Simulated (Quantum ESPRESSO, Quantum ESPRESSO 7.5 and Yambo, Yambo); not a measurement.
**WS2 (2H monolayer): one start, several treatments of the self-energy**

How much does the gap of WS2 (2H monolayer) depend on the approximation to the self-energy?

Method: PBE and many-body steps on it, plane waves, in Quantum ESPRESSO 7.5 and Yambo 5.3.0.

**The experiments to reproduce.**

- Gap 2.238 ± 0.003 eV: free-particle direct gap at K; magneto-absorption of Rydberg excitons; 4 K; monolayer (exfoliated monolayer encapsulated in hBN) (“Revealing exciton masses and dielectric properties of monolayer semiconductors with high magnetic fields”, 2019, pmc:6744484).

- Gap 2.72 eV: quasiparticle gap from STS in WS2 area away from isolated Mo atoms; STS; 87 K; monolayer on graphite (“Microscopic basis for the band engineering of Mo1−xWxS2-based heterojunction”, 2015, pmc:4595798).

- Gap 2.14 eV: transport (quasiparticle) gap of monolayer from electron and hole threshold voltage difference; ionic liquid gated FET transport; 240 K; monolayer (exfoliated monolayer on SiO2/Si covered by DEME-TFSI ionic liquid) (“Mono- and Bilayer WS2 Light-Emitting Transistors”, 2014, arxiv:1403.7551).

- Gap 1.93 eV: optical gap, neutral exciton photoluminescence peak; photoluminescence, Lorentzian fit; 300 K; monolayer (CVD islands on graphene/SiC, ambient conditions) on single-layer and bilayer graphene on 6H-SiC(0001) (“Nanoscale mapping of quasiparticle band alignment”, 2019, pmc:6650412).

- Gap 2.051 eV: optical gap, A exciton from PL extrapolated to 0 K; photoluminescence, Varshni extrapolation; 0 K; monolayer (encapsulated by h-BN and graphene) (“Spectroscopic studies of atomic defects and bandgap renormalization in semiconducting monolayer transition metal dichalcogenides”, 2019, arxiv:1910.14206).

This is a selection; 30 further reports are not listed.

### Step 1. Starting point

The cell holds 3 atoms: 1 W and 2 S. Its edges and angles: a = 3.187 Å, b = 3.187 Å, c = 16.000 Å, α = 90.0°, β = 90.0°, γ = 120.0°. Vacuum lies along c.

Structure file:

```cif
data_structure
_symmetry_space_group_name_H-M 'P 1'
_symmetry_Int_Tables_number 1
_cell_length_a 3.1871
_cell_length_b 3.1871
_cell_length_c 16.0000
_cell_angle_alpha 90.000
_cell_angle_beta 90.000
_cell_angle_gamma 120.000
_cell_volume 140.74
loop_
_atom_site_label
_atom_site_type_symbol
_atom_site_fract_x
_atom_site_fract_y
_atom_site_fract_z
_atom_site_occupancy
W1 W 0.33333 0.66667 0.50000 1
S2 S 0.66667 0.33333 0.59821 1
S3 S 0.66667 0.33333 0.40179 1
```

The structure was relaxed with PBE. The runs that relaxed it are not among those shown. Spin-orbit coupling is left out unless a step names it.

### Step 2. Empty states on the mesh, 9×9×1 mesh, 200 bands

This step: Quantum ESPRESSO 7.5; DFT, PBE, plane waves, norm-conserving pseudopotentials.

The sums over transitions need many empty states on a uniform mesh; this step solves for them.

Input file pw.in:

```
&control
  calculation = 'nscf'
  prefix = 'x'
  outdir = 'o'
  pseudo_dir = 'pseudo'
/
&system
  ibrav = 0
  nat = 3
  ntyp = 2
  ecutwfc = 62.0
  nbnd = 200
  force_symmorphic = .true.
/
&electrons
  conv_thr = 1e-9
  electron_maxstep = 80
  diago_full_acc = .true.
  diago_thr_init = 5e-6
/
ATOMIC_SPECIES
  W 183.84 W.upf
  S 32.06 S.upf
CELL_PARAMETERS angstrom
  3.1870569639 0.0000000000 0.0000000000
  -1.5935284820 2.7600722941 0.0000000000
  0.0000000000 0.0000000000 16.0000000000
ATOMIC_POSITIONS crystal
  W 0.3333333333 0.6666666667 0.5000000000
  S 0.6666666667 0.3333333333 0.5982117567
  S 0.6666666667 0.3333333333 0.4017882433
K_POINTS automatic
  9 9 1 0 0 0
```

The run is started by

```bash
OMP_NUM_THREADS=1 mpirun -n 4 pw.x -nk 4 -in pw.in > pw.out
```

Log:

```text
Program PWSCF v.7.5 starts

     This program is part of the open-source Quantum ESPRESSO suite
     for quantum simulation of materials; please cite
         "P. Giannozzi et al., J. Phys.:Condens. Matter 21 395502 (2009);
         "P. Giannozzi et al., J. Phys.:Condens. Matter 29 465901 (2017);
         "P. Giannozzi et al., J. Chem. Phys. 152 154105 (2020);
     in publications or presentations arising from this work. More details at

     Atomic positions and unit cell read from directory:
     o/x.save/

     Message from routine setup:
[...]
k = 0.0000 0.2566 0.0000 (  7883 PWs)   bands (ev):

[...]
[... 13 further rows ...]
    66.6827  66.8960  66.9301  67.4412  67.6705  67.7183  67.8864  68.2864
    68.3679  68.5630  68.8763  68.9479  69.4085  69.5082  69.8251  69.8878

          k = 0.0000 0.3849 0.0000 (  7849 PWs)   bands (ev):

     [... further k-points ...]

     highest occupied, lowest unoccupied level (ev):     0.6473    2.4581

     XML data file, pseudopotentials, collected wavefunctions

=------------------------------------------------------------------------------=
   JOB DONE.
=------------------------------------------------------------------------------=
```

Run time: 51 s. Hardware: 4 MPI ranks of Arm Neoverse V2, shared host; peak memory 0.77 GiB.

This step gave:

* gap: 1.811 eV
* k of the valence top: 0.3333, 0.3333, 0
* k of the conduction bottom: 0.3333, 0.3333, 0
* least direct gap: 1.811 eV
* k points computed: 12
* lowest point of the top converged band, above the valence top: 67.0844 eV

On this mesh the gap is 1.811 eV.

The density comes from a self-consistent run that is not shown.

### Step 3. Conversion and set-up

This step: Yambo 5.3.0; conversion and set-up on PBE, plane waves, norm-conserving pseudopotentials.

The states are converted to the many-body program's format and the q mesh is built.

The run is started by

```bash
(cd o/x.save; p2y > p2y.log; mv SAVE ../..); yambo > setup.log
```

Log:

```text
 Yambo, version 5.3.0

 [02] CORE Variables Setup
 =========================

  [02.01] Unit cells
  ==================

  Cell kind             :  HCP
  Atoms in the cell     :  W  S
  number of W  atoms    :  1
  number of S  atoms    :  2

  List of atomic masses
  Mass of W     :  183.8400
  Mass of S     :  32.06000

  List of atomic coordinates    : [cc]
  W1       : -0.36412E-09   3.4772       15.118      order 1
  S1       :   3.01133   1.73859  18.08730  order 2
  S2       :   3.01133   1.73859  12.14832  order 3

[...]
K/Q-points units:
 rlu = crystal or reduced units; cc = cartesian coordinates; iku = interal k-units

 Q [ 1]         [rlu]:  0.000000  0.000000  0.000000
 Q [ 2]         [rlu]: -0.63764E-17  0.11111       0.0000
 Q [ 3]         [rlu]: -0.12753E-16  0.22222       0.0000
[...]
Q [ 8]         [rlu]:  0.111111  0.333333  0.000000
 Q [ 9]         [rlu]:  0.111111  0.444444  0.000000
 Q [10]         [rlu]:  0.222222  0.222222  0.000000
 Q [11]         [rlu]:  0.222222  0.333333  0.000000
 Q [12]         [rlu]:  0.333333  0.333333  0.000000

  [03.01] X indexes
  =================

   [03.01.01] Sigma indexes
   ========================

 [06] Game Over & Game summary
```

Hardware: 1 MPI rank.

### Step 4. G0W0, Godby-Needs plasmon pole

Now the one-shot GW correction: screening in the RPA, then the self-energy of the levels asked for.

This step: G0W0 on PBE, plane waves, norm-conserving pseudopotentials.

Input file gw2.in:

```
HF_and_locXC
gw0
dyson
ppa
em1d
rim_cut
rim_w
RandQpts= 3000000
RandGvec= 100 RL
CUTGeo= "slab z"
RandGvecW= 9 RL
EXXRLvcs= 62 Ry
VXCRLvcs= 248 Ry
Chimod= "HARTREE"
% BndsRnXp
 1 | 99 |
%
NGsBlkXp= 9.5 Ry
% LongDrXp
 1 | 1 | 0 |
%
% GbndRnge
 1 | 99 |
%
DysSolver= "n"
ExtendOut
PPAPntXp= 27.21138 eV
% QPkrange
 12 | 12 | 12 | 15 |
 1 | 1 | 12 | 15 |
%
```

The run is started by

```bash
OMP_NUM_THREADS=1 mpirun -n 4 yambo -F gw2.in -J gw2 -C gw2 > gw2.log
```

Log:

```text
 Yambo, version 5.3.0

 [02] CORE Variables Setup
 =========================

  [... cell, symmetries and grids as in the set-up ...]

  [02.05] Energies & Occupations
  ==============================

  [X] === General ===
  [X] Electronic Temperature                        :  0.000000  0.000000 [eV K]
  [X] Bosonic    Temperature                        :  0.000000  0.000000 [eV K]
  [X] Finite Temperature mode                       : no
  [X] El. density                                   :  0.18473E+24 [cm-3]
  [X] Fermi Level                                   :  0.647322 [eV]

  [X] === Gaps and Widths ===
  [X] Conduction Band Min                           :  1.810782 [eV]
  [X] Valence Band Max                              :  0.000000 [eV]
  [X] Filled Bands                                  :  13
  [X] Empty Bands                                   :   14  200
  [X] Direct Gap                                    :  1.810782 [eV]
  [X] Direct Gap localized at k                     :  12
  [X] Indirect Gap                                  :  1.810782 [eV]
  [X] Indirect Gap between kpts                     :  12  12
  [X] Last valence band width                       :  1.187659 [eV]
  [X] 1st conduction band width                     :  1.059072 [eV]

 [03] Transferred momenta grid and indexing
 ==========================================

 IBZ Q-points                                      :  12
 BZ  Q-points                                      :   81

 K/Q-points units:
 rlu = crystal or reduced units; cc = cartesian coordinates; iku = interal k-units

 Q [ 1]         [rlu]:  0.000000  0.000000  0.000000
 Q [ 2]         [rlu]: -0.63764E-17  0.11111       0.0000
 Q [ 3]         [rlu]: -0.12753E-16  0.22222       0.0000
 Q [ 4]         [rlu]: -0.19129E-16  0.33333       0.0000
 Q [ 5]         [rlu]: -0.25505E-16  0.44444       0.0000
 Q [ 6]         [rlu]:  0.111111  0.111111  0.000000
 Q [ 7]         [rlu]:  0.111111  0.222222  0.000000
 Q [ 8]         [rlu]:  0.111111  0.333333  0.000000
 Q [ 9]         [rlu]:  0.111111  0.444444  0.000000
 Q [10]         [rlu]:  0.222222  0.222222  0.000000
 Q [11]         [rlu]:  0.222222  0.333333  0.000000
 Q [12]         [rlu]:  0.333333  0.333333  0.000000

 [04] Coloumb potential Random Integration (RIM)
 ===============================================

 Performing RIM of v_slab

  [04.01] RIM initialization
  ==========================

  * Diagonal components only detected *

  8 x (sBL volume)        :  0.025794 [a.u.]
  sBZ random points       :  3000000
  Points outside the sBZ  :  24001124
  RL volume               :  0.261164 [a.u.]
  Integrated volume       :  0.261151 [a.u.]

  [04.02] RIM integrals
  =====================

  Gamma point sphere radius             :  0.031428 [a.u.]
  Points outside the sphere             :  2398760
  [Int_sBZ(q=0) 1/q^2]*(Vol_sBZ)^(-1/3) =:  7.374923
                                 should be <:  7.795600

  Summary of Coulomb integrals for non-metallic bands |Q|[au] RIM/Bare

  Q [1] 0.100000E-4 0.946037 * Q [2] 0.133850 0.949329
  Q [6] 0.231835 1.008287 * Q [3] 0.267700 1.013161
  Q [7] 0.354134 1.014171 * Q [4] 0.401550 1.012730
  Q [10] 0.463670 1.010442 * Q [8] 0.482603 1.009843
  Q [5] 0.535400 1.008294 * Q [11] 0.583438 1.007045
  Q [9] 0.613377 1.006430 * Q [12] 0.695504 1.005001
  Non-periodic chartesian directions : none
  Optical renormalization            :  30.23562 [au]
  Polarizability dimension           : length

 [05] Coloumb potential CutOffslab
 =================================

 Cut directionsZ
 Slab Cutoff:Z
 Symmetry test passed : yes

 [06] Dipoles
 ============

  [06.01] Setup: observables and procedures
  =========================================

  [WARNING] [x,Vnl] slows the Dipoles computation. To neglect it rename the ns.kb_pp file

 [07] Dynamic Dielectric Matrix (PPA)
 ====================================

 [WR./gw2//ndb.pp]---------------------------------------------------------------
[...]
<13|nlXC|13> = -15.29485  0.11381E-16 <13|lXC|13> = -14.44371  0.47204E-16
 <14|nlXC|14> = -10.50548 -0.65129E-18 <14|lXC|14> = -15.14410 -0.47204E-16
 <15|nlXC|15> = -10.50548 -0.15604E-17 <15|lXC|15> = -15.14411 -0.37763E-15

  Corrections @ K [12] :  [eV]
 <12|nlXC|12> = -17.31797  0.34140E-18 <12|lXC|12> = -14.09709  0.47204E-16
 <13|nlXC|13> = -15.61130 -0.94840E-17 <13|lXC|13> = -15.21879  0.94408E-16
 <14|nlXC|14> = -12.09068  0.12898E-17 <14|lXC|14> = -16.30568 -0.23629E-31
 <15|nlXC|15> = -9.213368  0.21319E-18 <15|lXC|15> = -14.23285  0.94408E-16

  [08.01] Hartree-Fock occupations report
  =======================================

  [Hartree-Fock] === General ===
  [Hartree-Fock] Electronic Temperature             :  0.000000  0.000000 [eV K]
  [Hartree-Fock] Bosonic    Temperature             :  0.000000  0.000000 [eV K]
  [Hartree-Fock] Finite Temperature mode            : no
  [Hartree-Fock] El. density                        :  0.18473E+24 [cm-3]
  [Hartree-Fock] Fermi Level                        :  0.647322 [eV]

  [Hartree-Fock] === Gaps and Widths ===
  [Hartree-Fock] Conduction Band Min                :  2.095960 [eV]
  [Hartree-Fock] Valence Band Max                   : -0.156652 [eV]
  [Hartree-Fock] Filled Bands                       :  13
  [Hartree-Fock] Empty Bands                        :   14  200
  [Hartree-Fock] Direct Gap                         :  2.707390 [eV]
  [Hartree-Fock] Direct Gap localized at k          :  11
  [Hartree-Fock] Indirect Gap                       :  2.252612 [eV]
  [Hartree-Fock] Indirect Gap between kpts          :   2   7
  [Hartree-Fock] Last valence band width            :  1.031007 [eV]
  [Hartree-Fock] 1st conduction band width          :  5.412517 [eV]

 [09] Dyson equation: Newton solver
 ==================================

  [09.01] RIM-W interpolation
  ===========================

  [WARNING] RIM-W works only for 2D semiconductors with slab cutoff
  Found compatible q grid: 2D
  q_min[ 1 ]:  0.11111      0.12925E-11   0.0000     [rlu]
   0.111111  0.055556  0.000000 [iku]
  q_min[ 2 ]:  0.63764E-17  0.11111       0.0000     [rlu]
   0.63764E-17  0.11111       0.0000     [iku]
  G-vectors :   9
  G-vectors loaded:   63
  Number of interpolated frequencies:  2

  Evaluating coefficients q = 0
  Evaluating coefficients q = 0

  [09.02] RIM-W integrals
  =======================

  8 x (sBL volume)        :  0.025794 [a.u.]
  sBZ random points       :  3000000
  Points outside the sBZ  :  24001124
  RL volume               :  0.261164 [a.u.]
  Integrated volume       :  0.261151 [a.u.]

  [09.03] RIM integrals
  =====================

  Comparison between head Wc = W - v averages: < Wc > [au] RIM-W/RIM

   < -Wc [Q = 1] > 0.278168E-1 0.392617E-4 * < -Wc [Q = 2] > 0.005188 0.005069
   < -Wc [Q = 3] > 0.001077 0.001061 * < -Wc [Q = 4] > 0.389852E-3 0.386466E-3
   < -Wc [Q = 5] > 0.183611E-3 0.182589E-3 * < -Wc [Q = 6] > 0.001524 0.001497
   < -Wc [Q = 7] > 0.537439E-3 0.532092E-3 * < -Wc [Q = 8] > 0.242114E-3 0.240673E-3
   < -Wc [Q = 9] > 0.127470E-3 0.126946E-3 * < -Wc [Q = 10] > 0.269327E-3 0.267705E-3
   < -Wc [Q = 11] > 0.146557E-3 0.145976E-3 * < -Wc [Q = 12] > 0.905772E-4 0.903212E-4

  Comparison between head Wc = W - v averages: < Wc > [au] RIM-W/RIM

   < -Wc [G = 1,G`=0] > 0.278168E-1 0.392617E-4 * < -Wc [G = 2,G`=0] >-0.001383 0.000000
   < -Wc [G = 3,G`=0] >-0.001383 0.000000 * < -Wc [G = 4,G`=0] >-0.593621E-6  0.00000
   < -Wc [G = 5,G`=0] >-0.593621E-6  0.00000 * < -Wc [G = 6,G`=0] > 0.100028E-3  0.00000
   < -Wc [G = 7,G`=0] > 0.100028E-3  0.00000 * < -Wc [G = 8,G`=0] >-0.142937E-4  0.00000
   < -Wc [G = 9,G`=0] >-0.142937E-4  0.00000

 [10] G0W0 (W PPA)
 =================

 [  GW  ] Bands range     :    1   99
 [GW/PPA] G damping       :  0.100000 [eV]

 QP @ state[ 1 ] K range:  1  1
 QP @ state[ 1 ] b range:  12  15
 QP @ state[ 2 ] K range:  12  12
 QP @ state[ 2 ] b range:  12  15

  Sc/G bands                                       :    1   99
  Sc/G damping                                     :  0.100000 ev
  Sc bands terminator                              : no
  Sx RL components                                 :   7845

  QP @ state[ 1 ] K range                          :  1  1
  QP @ state[ 1 ] b range                          :  12  15
  QP @ state[ 2 ] K range                          :  12  12
  QP @ state[ 2 ] b range                          :  12  15
  GF energies kind                                 : Perdew, Burke & Ernzerhof(X)+Perdew, Burke & Ernzerhof(C)
  GF WF`s kind                                     : Perdew, Burke & Ernzerhof(X)+Perdew, Burke & Ernzerhof(C)
  Xs energies kind                                 : Perdew, Burke & Ernzerhof(X)+Perdew, Burke & Ernzerhof(C)
  Xs WF`s kind                                     : Perdew, Burke & Ernzerhof(X)+Perdew, Burke & Ernzerhof(C)

 [14] Game Over & Game summary
```

This step gave:

| Item | Value |
| --- | --- |
| G0W0 gap on the points computed | 2.865 eV |
| starting gap on the mesh | 1.811 eV |
| k of the valence top | 0.3333, 0.3333, 0 |
| k of the conduction bottom | 0.3333, 0.3333, 0 |
| least direct G0W0 gap on the computed points | 2.865 eV |
| Z at the valence top | 0.7676 |
| Z at the conduction bottom | 0.7673 |

The gap on the mesh goes from 1.81 eV to 2.87 eV, a correction of +1.05 eV.

[end of part 1 of 2]

[Paths, hosts, dates, memory and timing lines, banners, echoed tables and standing remarks are left out of the program output.]

[Logs are printed without paths, hosts, clocks, repeated set-up lines and the standing remarks that a program may print on its own settings, such as how far it seeks lower states.]

[Runs of the session that timed out or met a known fault of the program may be left out.]

[Hosts, paths, dates, database ids (printed as entryN), source tags and the programs' standing remarks are cut or masked in the printed files.]
